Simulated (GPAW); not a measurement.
# MgCr2O4: parallel, opposed and spinless runs

Aim: find out whether MgCr2O4 carries moments, and which collinear order costs least.

Method: PBE with U = 3.5 eV on Cr d; plane waves with GPAW's PAW setups, scalar-relativistic, in GPAW 26.7.0.

Experimental background.

“Manifolds of magnetic ordered states and excitations in the almost Heisenberg pyrochlore antiferromagnet MgCr2O4” (2018, arxiv:1803.01703) reports for MgCr2O4, tetragonal distorted spinel, by neutron diffraction (single crystals, multidomain): moment (ordered moment per Cr, k2=(1 0 1/2) phase, equal k1 and k2 amounts …) 2.08 ± 0.03 μB [assumes equal k1 and k2 phase amounts; fitted structure models incompatible with …].

Report form: the programs' logs are mostly left out.

### 1. The starting structure

The structure is tetragonal, space group I4_1/amd (No. 141). Conventional cell: a = 5.892 Å, b = 5.892 Å, c = 8.317 Å, α = 90.00°, β = 90.00°, γ = 90.00°. Mg has 4 O at 1.93 Å nearest. Cr has 6 O at 2.01 Å nearest. Nearest to O lie 1 Mg at 1.93 Å and 3 Cr at 2.01 Å. Farther neighbours and most contacts between anions are not listed.

### 2. Run 1 (ferro ++++)

Parallel moments need no larger cell; this start tests for a ferromagnetic state only. A Hubbard U of customary size acts on the open shell; it was not fitted to this crystal.

Input file order1.py:

```python
import json
import numpy as np
from ase import Atoms
from ase.parallel import paropen, parprint
from gpaw import GPAW

atoms = Atoms(['Mg', 'Mg', 'Cr', 'Cr', 'Cr', 'Cr', 'O', 'O', 'O', 'O', 'O', 'O', 'O', 'O'],
    cell=[[-2.945995, 2.945995, 4.158385],
         [2.945995, -2.945995, 4.158385],
         [2.945995, 2.945995, -4.158385]],
    scaled_positions=[[0.75, 0.25, 0.5],
         [0.0, 0.0, 0.0],
         [0.375, 0.625, 0.75],
         [0.375, 0.125, 0.75],
         [0.875, 0.625, 0.25],
         [0.375, 0.625, 0.25],
         [0.1348, 0.8665, 0.2683],
         [0.6165, 0.8482, 0.2317],
         [0.5982, 0.8665, 0.7317],
         [0.6165, 0.3848, 0.7683],
         [0.6152, 0.3835, 0.2317],
         [0.1335, 0.8652, 0.7317],
         [0.1518, 0.3835, 0.7683],
         [0.1335, 0.4018, 0.2683]],
    pbc=True,
    magmoms=[0.0, 0.0, 3.0, 3.0, 3.0, 3.0, 0.0, 0.0, 0.0, 0.0, 0.0, 0.0, 0.0, 0.0])
atoms.calc = GPAW(mode={'name': 'pw', 'ecut': 700},
    xc='PBE',
    kpts={'size': (8, 8, 8), 'gamma': True},
    occupations={'name': 'fermi-dirac', 'width': 0.1},
    convergence={'density': 1e-05, 'energy': 1e-05},
    maxiter=200,
    setups={'Cr': ':d,3.5'},
    symmetry={'tolerance': 1e-4},
    txt='order1.txt')
e = atoms.get_potential_energy(force_consistent=True)
res = {'free_energy': e, 'energy_sigma0': atoms.get_potential_energy(), 'fermi_energy': atoms.calc.get_fermi_level()}
res['moments'] = atoms.get_magnetic_moments().tolist()
res['total'] = atoms.get_magnetic_moment()
parprint('site moments (muB):', np.round(res['moments'], 3))
parprint(f"total moment: {res['total']:.3f} muB")
parprint(f'free energy: {e:.6f} eV')
atoms.calc.write('order1.gpw')
with paropen('results.json', 'w') as f:
    json.dump(res, f)
```

Launch:

```console
OMP_NUM_THREADS=1 mpirun -n 4 gpaw python order1.py > order1.log
```

Run time: 8.9 min. Hardware: 4 MPI ranks of Arm Neoverse V1, shared host; peak memory 2.1 GiB.

Spin moment in the augmentation sphere by atom:

```tsv
atom	spin moment in the augmentation sphere (μB)
Mg1	0.01
Mg2	0.01
Cr3	2.87
Cr4	2.87
Cr5	2.87
Cr6	2.87
O7	-0.02
O8	-0.02
O9	-0.02
O10	-0.02
O11	-0.02
O12	-0.02
O13	-0.02
O14	-0.02
```

Read from the output:

* magnetization: 12 μB
* final state: ferromagnetic

After 17 cycles the largest moment stands at 2.87 μB.

### 3. Run 2 (antiferro ++--)

An opposed order shows whether the pairs that it reverses prefer unlike signs.

order2.py is the script of step 2 with these lines changed:

```diff
@@ -25,3 +25,3 @@
     pbc=True,
-    magmoms=[0.0, 0.0, 3.0, 3.0, 3.0, 3.0, 0.0, 0.0, 0.0, 0.0, 0.0, 0.0, 0.0, 0.0])
+    magmoms=[0.0, 0.0, 3.0, 3.0, -3.0, -3.0, 0.0, 0.0, 0.0, 0.0, 0.0, 0.0, 0.0, 0.0])
 atoms.calc = GPAW(mode={'name': 'pw', 'ecut': 700},
@@ -34,3 +34,3 @@
     symmetry={'tolerance': 1e-4},
-    txt='order1.txt')
+    txt='order2.txt')
 e = atoms.get_potential_energy(force_consistent=True)
@@ -42,3 +42,3 @@
 parprint(f'free energy: {e:.6f} eV')
-atoms.calc.write('order1.gpw')
+atoms.calc.write('order2.gpw')
 with paropen('results.json', 'w') as f:
```

Launch:

```console
OMP_NUM_THREADS=1 mpirun -n 4 gpaw python order2.py > order2.log
```

Wall time 20 min (4 MPI ranks); peak memory 3.3 GiB.

Spin moment in the augmentation sphere by atom:

```tsv
atom	spin moment in the augmentation sphere (μB)
Mg1	0.00
Mg2	0.00
Cr3	2.84
Cr4	2.84
Cr5	-2.84
Cr6	-2.84
O7	0.00
O8	0.00
O9	0.00
O10	0.00
O11	0.00
O12	0.00
O13	0.00
O14	0.00
```

Numbers from this step:

```yaml
magnetization: 0 μB
final_state: antiferromagnetic
```

It lies 13.7 meV a seeded atom under the first start, and its largest moment is 2.84 μB against 2.87 μB.

### 4. Start 3: no spin polarisation

This run holds no moments, which gives a state to set the others against.

nospin.py is the script of step 3 with these lines changed:

```diff
@@ -24,4 +24,3 @@
          [0.1335, 0.4018, 0.2683]],
-    pbc=True,
-    magmoms=[0.0, 0.0, 3.0, 3.0, -3.0, -3.0, 0.0, 0.0, 0.0, 0.0, 0.0, 0.0, 0.0, 0.0])
+    pbc=True)
 atoms.calc = GPAW(mode={'name': 'pw', 'ecut': 700},
@@ -34,11 +33,7 @@
     symmetry={'tolerance': 1e-4},
-    txt='order2.txt')
+    txt='nospin.txt')
 e = atoms.get_potential_energy(force_consistent=True)
 res = {'free_energy': e, 'energy_sigma0': atoms.get_potential_energy(), 'fermi_energy': atoms.calc.get_fermi_level()}
-res['moments'] = atoms.get_magnetic_moments().tolist()
-res['total'] = atoms.get_magnetic_moment()
-parprint('site moments (muB):', np.round(res['moments'], 3))
-parprint(f"total moment: {res['total']:.3f} muB")
 parprint(f'free energy: {e:.6f} eV')
-atoms.calc.write('order2.gpw')
+atoms.calc.write('nospin.gpw')
 with paropen('results.json', 'w') as f:
```

Launch:

```console
OMP_NUM_THREADS=1 mpirun -n 4 gpaw python nospin.py > nospin.log
```

It took 5.8 min on 4 MPI ranks; peak memory 1.6 GiB.

Read from the output:

```
final state : non-magnetic (no spin polarisation)
```

It lies 3427 meV a seeded atom over the first start.

### 5. Ranking

These are free energies at a smearing of 0.1 eV, so its entropy term is in the differences. They are divided by the number of seeded atoms, so that cells of unlike size compare.

Orders:

```tsv
start	final state	typed order kept	energy over the lowest (meV a seeded atom)	largest site moment (μB)	net moment (μB a primitive cell)	mesh matched	CPU time (s)
ferro ++++	ferromagnetic	yes	13.69	2.874	12	yes	2138
antiferro ++--	antiferromagnetic	yes	0	2.845	0	yes	4733
no spin polarisation	non-magnetic	-	3441	0	0	yes	1390
```

### 6. Summary of results

| Quantity | Value |
| --- | --- |
| lowest state found | antiferromagnetic (typed antiferro ++--) |
| largest site moment | 2.84 μB |
| next state | ferromagnetic, 13.7 meV a seeded atom higher |
| run without spin seeds, over the lowest | 3441 meV a seeded atom |

What this shows: The lowest state found is antiferromagnetic, reached from the start antiferro ++--, with moments up to 2.84 μB. The next state costs 14 meV a seeded atom. Under a U a spinless open shell is left with part-filled orbitals, which the U penalises, so its energy is no clean measure of what the moments gain. Only 3 starts are shown; other collinear patterns, canted and longer-period orders are not. Computed site moments are spin alone, inside the augmentation sphere; measured ones also hold the orbital part and what lies outside the sphere, and fluctuations can lower them.

Computed beside measured:

| quantity | measured | PBE with U = 3.5 eV on Cr d |
| --- | --- | --- |
| moment (Cr) (μB) | 2.08 | 2.84 (+36.8 %) |

Measured values from arxiv:1803.01703 (2018).

How well it matches: The moment is off by +36.8 %. No cell relaxation is part of this session.

[Logs and program files are shortened in this print: banners, set-up blocks, solver, clock and traceback lines can be left out without a mark of their own.]

[Logs are printed without paths, hosts, clocks, repeated set-up lines and the standing remarks that a program may print on its own settings, such as how far it seeks lower states.]

[Hosts, paths, dates, database ids (printed as entryN), source tags and the programs' standing remarks are cut or masked in the printed files.]

[Where a cell is said to come from a database of computed structures, the database is the Materials Project.]
